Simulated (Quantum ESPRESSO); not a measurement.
# CsCl (Pm-3m): functionals and potentials for phonons, part 2 of 4

Aim: how far do the phonons of CsCl (Pm-3m) hang on the functional and the potentials?

Quantum ESPRESSO 7.5; DFT LDA, scalar-relativistic, plane waves, PseudoDojo norm-conserving pseudopotentials.

So far. Step 2 (A first look): A gap of 4.8 eV opens on this mesh, so the crystal is taken as an insulator; the start stands at -2.1 GPa. Step 4 (Self-consistent run for the response): The cell stands at -0.021 GPa, close enough for phonons.

## 5. Linear response at Γ

At q = 0 one unit cell holds all displacements; symmetry groups them into irreducible representations that are solved one by one. The response to a field gives ε∞ and the Born charges, which polar modes need.

Input file ph.in:

```
phonons
&INPUTPH
  prefix = 'x'
  outdir = './tmp'
  fildyn = 'g.dyn'
  tr2_ph = 1.0d-18
  epsil  = .true.
/
0.000000000000 0.000000000000 0.000000000000
```

Launch:

```
OMP_NUM_THREADS=1 mpirun -n 4 ph.x -nk 4 -in ph.in > ph.out
```

What it wrote:

```text
[banners, grids, parts of the stress and lines that vanish by symmetry left out]
[banner, memory and clock lines left out]
Program PHONON v.7.5

     ./tmp/x.save/

     IMPORTANT: XC functional enforced from input :
     Exchange-correlation= PW
                           (   1   4   0   0   0   0   0)
     Any further DFT definition will be discarded
     Please, verify this is what you really want

     G-vector sticks info

     Reading collected, re-writing distributed wavefunctions in ./tmp/

     Number and degeneracy of irreps per q-point
       N         xq(1)         xq(2)         xq(3)   N irreps
       1   0.000000000   0.000000000   0.000000000       2
        3   3

     Calculation of q =    0.0000000   0.0000000   0.0000000

     phonons

     bravais-lattice index     =            1
     lattice parameter (alat)  =       7.4981  a.u.
     unit-cell volume          =     421.5469 (a.u.)^3
     number of atoms/cell      =            2
     number of atomic types    =            2
     kinetic-energy cut-off    =      56.0000  Ry
     charge density cut-off    =     224.0000  Ry
     convergence threshold     =      1.0E-18
     beta                      =       0.7000
     number of iterations used =            4
     Exchange-correlation= PW
                           (   1   4   0   0   0   0   0)

     celldm(1)=    7.49806  celldm(2)=    0.00000  celldm(3)=    0.00000
     celldm(4)=    0.00000  celldm(5)=    0.00000  celldm(6)=    0.00000

     crystal axes: (cart. coord. in units of alat)
               a(1) = (  1.0000  0.0000  0.0000 )
               a(2) = (  0.0000  1.0000  0.0000 )
               a(3) = (  0.0000  0.0000  1.0000 )

     reciprocal axes: (cart. coord. in units 2 pi/alat)
               b(1) = (  1.0000  0.0000  0.0000 )
               b(2) = (  0.0000  1.0000  0.0000 )
               b(3) = (  0.0000  0.0000  1.0000 )

     Atoms inside the unit cell:

     Cartesian axes

     site n.  atom      mass           positions (alat units)
        1  Cs    132.9055   tau(    1) = (    0.00000    0.00000    0.00000  )
        2  Cl     35.4500   tau(    2) = (    0.50000    0.50000    0.50000  )

     Computing dynamical matrix for
                    q = (   0.0000000   0.0000000   0.0000000 )

     49 Sym.Ops. (with q -> -q+G )

     G cutoff =  318.9962  (  23847 G-vectors)     FFT grid: ( 36, 36, 36)
     number of k points=    20
                       cart. coord. in units 2pi/alat
        k(    1) = (   0.0000000   0.0000000   0.0000000), wk =   0.0092593
        k(    2) = (   0.0000000   0.0000000   0.1666667), wk =   0.0555556
        k(    3) = (   0.0000000   0.0000000   0.3333333), wk =   0.0555556
        [... further k-points left out ...]

     PseudoPot. # 1 for Cs read from file:
     ./pseudo/Cs.upf
     Pseudo is Norm-conserving + core correction, Zval =  9.0
     Using radial grid of 2328 points,  8 beta functions with:
                l(1) =   0
                l(2) =   0
                l(3) =   1
                l(4) =   1
                l(5) =   2
                l(6) =   2
                l(7) =   3
                l(8) =   3

     PseudoPot. # 2 for Cl read from file:
     ./pseudo/Cl.upf
     Pseudo is Norm-conserving + core correction, Zval =  7.0
     Using radial grid of 1016 points,  6 beta functions with:
                l(1) =   0
                l(2) =   0
                l(3) =   1
                l(4) =   1
                l(5) =   2
                l(6) =   2

     Mode symmetry, O_h (m-3m)  point group:

     Electric field:
     Dielectric constant
     Born effective charges as d Force / d E

     Atomic displacements:
     There are    2 irreducible representations

     Representation     1      3 modes -  To be done

     Representation     2      3 modes -  To be done

     Alpha used in Ewald sum =   2.2000

     Electric Fields Calculation

      iter #   1   av.it.:   5.8
      thresh= 1.000E-02 alpha_mix =  0.700 |ddv_scf|^2 =  1.931E-07

      iter #   2   av.it.:  12.1
      thresh= 4.394E-05 alpha_mix =  0.700 |ddv_scf|^2 =  1.838E-08

      iter #   3   av.it.:  11.9
      thresh= 1.356E-05 alpha_mix =  0.700 |ddv_scf|^2 =  4.725E-10

      iter #   4   av.it.:  11.7
      thresh= 2.174E-06 alpha_mix =  0.700 |ddv_scf|^2 =  1.880E-11

      iter #   5   av.it.:  11.5
      thresh= 4.336E-07 alpha_mix =  0.700 |ddv_scf|^2 =  6.061E-13

      iter #   6   av.it.:  11.7
      thresh= 7.785E-08 alpha_mix =  0.700 |ddv_scf|^2 =  1.319E-15

      iter #   7   av.it.:  11.9
      thresh= 3.632E-09 alpha_mix =  0.700 |ddv_scf|^2 =  5.778E-17

      iter #   8   av.it.:  11.9
      thresh= 7.601E-10 alpha_mix =  0.700 |ddv_scf|^2 =  3.820E-20

     End of electric fields calculation

          Dielectric constant in cartesian axis

          (       3.165645691       0.000000000       0.000000000 )
          (       0.000000000       3.165645691       0.000000000 )
          (       0.000000000       0.000000000       3.165645691 )

          Effective charges (d Force / dE) in cartesian axis without acoustic sum rule applied (asr)

           atom    1  Cs    Mean Z*:        1.35055
      Ex  (        1.35055        0.00000        0.00000 )
      Ey  (        0.00000        1.35055        0.00000 )
      Ez  (        0.00000        0.00000        1.35055 )
           atom    2  Cl    Mean Z*:       -1.35330
      Ex  (       -1.35330        0.00000        0.00000 )
      Ey  (        0.00000       -1.35330        0.00000 )
      Ez  (        0.00000        0.00000       -1.35330 )

          Effective charges Sum: Mean:       -0.00275
             -0.00275        0.00000        0.00000
              0.00000       -0.00275        0.00000
              0.00000        0.00000       -0.00275

          Effective charges (d Force / dE) in cartesian axis with asr applied:
           atom    1  Cs    Mean Z*:        1.35193
      E*x (        1.35193        0.00000        0.00000 )
      E*y (        0.00000        1.35193        0.00000 )
      E*z (        0.00000        0.00000        1.35193 )
           atom    2  Cl    Mean Z*:       -1.35193
      E*x (       -1.35193        0.00000        0.00000 )
      E*y (        0.00000       -1.35193        0.00000 )
      E*z (        0.00000        0.00000       -1.35193 )

     Representation #   1 modes #   1   2   3

     Self-consistent Calculation

      iter #   1   av.it.:   5.4
      thresh= 1.000E-02 alpha_mix =  0.700 |ddv_scf|^2 =  5.364E-07

      iter #   2   av.it.:  11.8
      thresh= 7.324E-05 alpha_mix =  0.700 |ddv_scf|^2 =  1.222E-07

      iter #   3   av.it.:  11.7
      thresh= 3.496E-05 alpha_mix =  0.700 |ddv_scf|^2 =  5.733E-10

      iter #   4   av.it.:  11.8
      thresh= 2.394E-06 alpha_mix =  0.700 |ddv_scf|^2 =  1.659E-11

      iter #   5   av.it.:  11.9
      thresh= 4.073E-07 alpha_mix =  0.700 |ddv_scf|^2 =  8.992E-13

      iter #   6   av.it.:  11.8
      thresh= 9.483E-08 alpha_mix =  0.700 |ddv_scf|^2 =  1.488E-15

[...]
End of self-consistent calculation

     Convergence has been achieved

     Representation #   2 modes #   4   5   6

     Self-consistent Calculation

[...]
iter #   2   av.it.:  11.8
      thresh= 5.561E-05 alpha_mix =  0.700 |ddv_scf|^2 =  5.082E-08

      iter #   3   av.it.:  11.8
      thresh= 2.254E-05 alpha_mix =  0.700 |ddv_scf|^2 =  6.327E-10

      iter #   4   av.it.:  11.7
      thresh= 2.515E-06 alpha_mix =  0.700 |ddv_scf|^2 =  2.294E-11

      iter #   5   av.it.:  12.0
      thresh= 4.789E-07 alpha_mix =  0.700 |ddv_scf|^2 =  2.285E-13

      iter #   6   av.it.:  11.8
      thresh= 4.780E-08 alpha_mix =  0.700 |ddv_scf|^2 =  5.981E-16

      iter #   7   av.it.:  11.2
      thresh= 2.446E-09 alpha_mix =  0.700 |ddv_scf|^2 =  5.435E-17

      iter #   8   av.it.:  11.8
      thresh= 7.372E-10 alpha_mix =  0.700 |ddv_scf|^2 =  3.507E-19

     End of self-consistent calculation

     Convergence has been achieved

     Number of q in the star =    1
     List of q in the star:
          1   0.000000000   0.000000000   0.000000000

          Dielectric constant in cartesian axis

          (       3.165645691       0.000000000       0.000000000 )
          (       0.000000000       3.165645691       0.000000000 )
          (       0.000000000       0.000000000       3.165645691 )

          Effective charges (d Force / dE) in cartesian axis without acoustic sum rule applied (asr)

           atom    1  Cs    Mean Z*:        1.35055
      Ex  (        1.35055        0.00000        0.00000 )
      Ey  (        0.00000        1.35055        0.00000 )
      Ez  (        0.00000        0.00000        1.35055 )
           atom    2  Cl    Mean Z*:       -1.35330
      Ex  (       -1.35330        0.00000        0.00000 )
      Ey  (        0.00000       -1.35330        0.00000 )
      Ez  (        0.00000        0.00000       -1.35330 )

          Effective charges Sum: Mean:       -0.00275
             -0.00275        0.00000        0.00000
              0.00000       -0.00275        0.00000
              0.00000        0.00000       -0.00275

          Effective charges (d Force / dE) in cartesian axis with asr applied:
           atom    1  Cs    Mean Z*:        1.35193
      E*x (        1.35193        0.00000        0.00000 )
      E*y (        0.00000        1.35193        0.00000 )
      E*z (        0.00000        0.00000        1.35193 )
           atom    2  Cl    Mean Z*:       -1.35193
      E*x (       -1.35193        0.00000        0.00000 )
      E*y (        0.00000       -1.35193        0.00000 )
      E*z (        0.00000        0.00000       -1.35193 )

     Diagonalizing the dynamical matrix

     q = (    0.000000000   0.000000000   0.000000000 )

 **************************************************************************
     freq (    1) =       0.013349 [THz] =       0.445274 [cm-1]
     freq (    2) =       0.013349 [THz] =       0.445274 [cm-1]
     freq (    3) =       0.013349 [THz] =       0.445274 [cm-1]
     freq (    4) =       3.336732 [THz] =     111.301397 [cm-1]
     freq (    5) =       3.336732 [THz] =     111.301397 [cm-1]
     freq (    6) =       3.336732 [THz] =     111.301397 [cm-1]
 **************************************************************************

     Mode symmetry, O_h (m-3m)  point group:

     freq (   1-   3) =          0.4  [cm-1]   --> T_1u G_15  G_4- I
     freq (   4-   6) =        111.3  [cm-1]   --> T_1u G_15  G_4- I
```

Run time: 47 s. Hardware: 4 MPI ranks of Intel Xeon at 2.70GHz, shared host; 3.1 min of CPU time.

This step gave:

```
miss of the charge sum rule                                       : 0.002750 e
largest acoustic frequency at the zone centre before the sum rule : 0.45 cm⁻¹
highest optical zone-centre mode (no LO-TO term)                  : 111.3 cm⁻¹
lowest optical zone-centre mode                                   : 111.3 cm⁻¹
mean high-frequency dielectric constant                           : 3.166
largest Born charge in size (third of the trace)                  : 1.353 e
```

Born charge (rows field, columns displacement), before the sum rule (e), principal values of the symmetric part by kind of site:

| atom | atoms with these values | low | middle | high | mean |
| --- | --- | --- | --- | --- | --- |
| Cs1 | 1 | 1.35 | 1.35 | 1.35 | 1.35 |
| Cl2 | 1 | -1.35 | -1.35 | -1.35 | -1.35 |

In full for Cs1:

```
1.35 0.00 0.00
0.00 1.35 0.00
0.00 0.00 1.35
```

High-frequency dielectric tensor:

```
3.17 0.00 0.00
0.00 3.17 0.00
0.00 0.00 3.17
```

The acoustic modes at Γ come out as far as 0.5 cm⁻¹ from zero, where they should vanish, a small numerical error; the Born charges miss their sum rule by 0.0028 e, which is good.

## 6. Modes with the sum rule

A rigid shift of the crystal must cost nothing, but grids and finite bases break this; the acoustic sum rule is imposed before the matrix is diagonalised again. With Born charges the intensities follow, and the static dielectric tensor.

Input file dynmat.in:

```
&INPUT
  fildyn = 'g.dyn'
  asr    = 'simple'
  fileig = 'dynmat.eig'
  lperm  = .true.
/
```

Launch:

```
dynmat.x -in dynmat.in > dynmat.out
```

What it wrote:

```text
[banner, memory and clock lines left out]
Program DYNMAT v.7.5

     Reading Dynamical Matrix from file g.dyn
     ...Force constants read
     ...epsilon and Z* read
     A direction for q was not specified:TO-LO splitting will be absent

     Polarizability (A^3 units)
     multiply by 0.580760 for Clausius-Mossotti correction
        10.765317    0.000000    0.000000
         0.000000   10.765317    0.000000
         0.000000    0.000000   10.765317

     IR activities are in (D/A)^2/amu units

# mode   [cm-1]    [THz]      IR
    1      0.00    0.0000    0.0000
    2      0.00    0.0000    0.0000
    3      0.00    0.0000    0.0000
    4    111.30    3.3368    1.5068
    5    111.30    3.3368    1.5068
    6    111.30    3.3368    1.5068

Electronic dielectric permittivity tensor (relative, adimensional)
         3.165646    0.000000    0.000000
         0.000000    3.165646    0.000000
         0.000000    0.000000    3.165646

 ... with zone-center polar mode contributions
         7.318391    0.000000    0.000000
         0.000000    7.318391    0.000000
         0.000000    0.000000    7.318391
```

Run time: 0.68 s. Hardware: 1 thread.

Numbers from this step:

```
mean static dielectric constant : 7.318
```

Unit eigenvectors of the mass-weighted matrix after the sum rule; no LO-TO term. The modes at Γ (shares of kinetic energy by element, %):

| mode | frequency (cm⁻¹) | symmetry | Cs % | Cl % |
| --- | --- | --- | --- | --- |
| 1 | 0.0 | acoustic | 79 | 21 |
| 2 | 0.0 | acoustic | 79 | 21 |
| 3 | 0.0 | acoustic | 79 | 21 |
| 4 | 111.3 | T1u | 21 | 79 |
| 5 | 111.3 | T1u | 21 | 79 |
| 6 | 111.3 | T1u | 21 | 79 |

Displacements in mode 5 (111.3 cm⁻¹), the largest set to 1:
```
Cs1  0.00  0.00 -0.27
Cl2  0.00  0.00  1.00
```

Degenerate modes summed, no LO-TO term. Infrared lines, with heights relative to the strongest:

| position (cm⁻¹) | lines merged | label | IR intensity, relative |
| --- | --- | --- | --- |
| 111 | 3 | T1u | 100 |

Static dielectric tensor (ions relaxed, fixed cell):

```
7.32 0.00 0.00
0.00 7.32 0.00
0.00 0.00 7.32
```

The rule moves no optical mode by more than 0.1 cm⁻¹.

## 7. The LO-TO splitting (1 0 0)

A longitudinal polar mode sets up a macroscopic field that stiffens it; the term hangs on the direction from which q goes to zero.

Input file dynmat.in:

```
&INPUT
  fildyn = 'g.dyn'
  asr    = 'simple'
  fileig = 'dynmat.eig'
  q(1)   = 1.0
  q(2)   = 0.0
  q(3)   = 0.0
/
```

Launch:

```
dynmat.x -in dynmat.in > dynmat.out
```

What it wrote:

```text
[banner, memory and clock lines left out]
Program DYNMAT v.7.5

     Reading Dynamical Matrix from file g.dyn
     ...Force constants read
     ...epsilon and Z* read

     Polarizability (A^3 units)
     multiply by 0.580760 for Clausius-Mossotti correction
        10.765317    0.000000    0.000000
         0.000000   10.765317    0.000000
         0.000000    0.000000   10.765317

     IR activities are in (D/A)^2/amu units

# mode   [cm-1]    [THz]      IR
    1      0.00    0.0000    0.0000
    2      0.00    0.0000    0.0000
    3      0.00    0.0000    0.0000
    4    111.30    3.3368    1.5068
    5    111.30    3.3368    1.5068
    6    169.23    5.0734    1.5068
```

Run time: 0.69 s. Hardware: 1 thread.

This step gave:

```
highest mode moved by the LO-TO term : 169.2 cm⁻¹
```

Zone-centre frequencies as printed; negative means imaginary. Modes:

| mode | frequency (cm⁻¹) |
| --- | --- |
| 1 | 0 |
| 2 | 0 |
| 3 | 0 |
| 4 | 111.3 |
| 5 | 111.3 |
| 6 | 169.2 |

The field moves one mode, from 111 to 169 cm⁻¹; the others stay.

## 8. Relaxation, PBE, PseudoDojo NC

Each level has its own equilibrium cell, and frequencies belong to that cell.

The potential files change with the level, under the same file names as before.

This step: DFT PBE, scalar-relativistic, plane waves, PseudoDojo norm-conserving pseudopotentials (Quantum ESPRESSO 7.5).

Input file relax.in:

```
&CONTROL
  calculation   = 'vc-relax'
  prefix        = 'x'
  outdir        = './tmp'
  pseudo_dir    = './pseudo'
  tprnfor       = .true.
  tstress       = .true.
  forc_conv_thr = 2.0d-05
  etot_conv_thr = 1.0d-07
  nstep         = 40
/
&SYSTEM
  ibrav       = 1
  celldm(1)   = 7.49805512
  nat         = 2
  ntyp        = 2
  ecutwfc     = 70
  occupations = 'fixed'
  nbnd        = 10
/
&ELECTRONS
  conv_thr         = 1.0d-11
  mixing_beta      = 0.7
  electron_maxstep = 100
/
&IONS
/
&CELL
  press_conv_thr = 0.2
/
ATOMIC_SPECIES
 Cs    132.9055  Cs.upf
 Cl     35.4500  Cl.upf
ATOMIC_POSITIONS crystal
 Cs     0.000000000   0.000000000   0.000000000
 Cl     0.500000000   0.500000000   0.500000000
K_POINTS automatic
 6 6 6 0 0 0
```

Launch:

```
OMP_NUM_THREADS=1 mpirun -n 4 pw.x -nk 4 -in relax.in > relax.out
```

What it wrote:

```text
[banners, grids, parts of the stress and lines that vanish by symmetry left out]
[banner, memory and clock lines left out]
Program PWSCF v.7.5

[...]
kinetic-energy cutoff     =      70.0000  Ry
     charge density cutoff     =     280.0000  Ry
     scf convergence threshold =      1.0E-11
[...]
energy convergence thresh.=      1.0E-07
     force convergence thresh. =      2.0E-05
     press convergence thresh. =      2.0E-01
     Exchange-correlation= PBE
                           (   1   4   3   4   0   0   0)
[...]
48 Sym. Ops., with inversion, found
[...]
number of k points=    20
[...]
End of self-consistent calculation
[...]
highest occupied, lowest unoccupied level (ev):     4.1221    9.3837
!    total energy              =     -79.82638512 Ry
[...]
convergence has been achieved in   9 iterations
[...]
scf convergence threshold =      1.0E-13
[...]
press convergence thresh. =      2.0E-01
     Exchange-correlation= PBE
                           (   1   4   3   4   0   0   0)
[...]
48 Sym. Ops., with inversion, found
[...]
number of k points=    20
[...]
c_bands:  1 eigenvalues not converged
     c_bands:  1 eigenvalues not converged
     c_bands:  2 eigenvalues not converged
[...]
End of self-consistent calculation
[...]
highest occupied, lowest unoccupied level (ev):     2.5680    7.5827
!    total energy              =     -79.83521636 Ry
[...]
convergence has been achieved in  12 iterations
[...]
atom    1 type  1   force =     0.00000000    0.00000000    0.00000000
     atom    2 type  2   force =     0.00000000    0.00000000    0.00000000
     Total force =     0.000000     Total SCF correction =     0.000000
[...]
total   stress  (Ry/bohr**3)                   (kbar)     P=        0.03
[...]
XML data file, charge density, pseudopotentials, collected wavefunctions
```

Run time: 53 s. Hardware: 4 MPI ranks; 3.5 min of CPU time.

Relaxation path:

| step | energy less that of the first step (eV) | largest force (eV/Å) | pressure (GPa) | volume (Å³) |
| --- | --- | --- | --- | --- |
| 1 | 0.0000 | 0.0000 | 3.88 | 62.47 |
| 2 | -0.0278 | 0.0000 | 3.27 | 63.71 |
| 3 | -0.0534 | 0.0000 | 2.66 | 65.10 |
| 4 | -0.0831 | 0.0000 | 1.86 | 67.22 |
| 5 | -0.1104 | 0.0000 | 0.86 | 70.49 |
| 6 | -0.1197 | 0.0000 | 0.14 | 73.58 |
| 7 | -0.1200 | 0.0000 | 0.01 | 74.19 |
| 8 | -0.1200 | 0.0000 | 0.00 | 74.26 |
| 9 | -0.1200 | 0.0000 | 0.00 | 74.26 |
| 10 | -0.1202 | 0.0000 | 0.00 | 74.26 |

| conventional cell, symmetrised | before | after | change |
| --- | --- | --- | --- |
| a (Å) | 3.968 | 4.203 | +5.9 % |
| b (Å) | 3.968 | 4.203 | +5.9 % |
| c (Å) | 3.968 | 4.203 | +5.9 % |
| volume (Å³/atom) | 31.23 | 37.13 | +18.9 % |

Final coordinates:

```
CELL_PARAMETERS angstrom
4.20318 0.00000 0.00000
0.00000 4.20318 0.00000
0.00000 0.00000 4.20318
ATOMIC_POSITIONS crystal
Cs 0.00000 0.00000 0.00000
Cl 0.50000 0.50000 0.50000
```

Numbers from this step:

```yaml
volume_per_atom: 37.13 Å³
pressure: 0.003000 GPa
gap_on_the_k_mesh: 5.015 eV
```

The volume changes by +18.9 % from the cell with which this run began.

(Part 2 of 4 ends here.)

[Host names and launcher messages were left out of these logs when they were recorded.]

[Logs are printed without paths, hosts, clocks, repeated set-up lines and the standing remarks that a program may print on its own settings, such as how far it seeks lower states.]

[Hosts, paths, dates, database ids (printed as entryN), source tags and the programs' standing remarks are cut or masked in the printed files.]
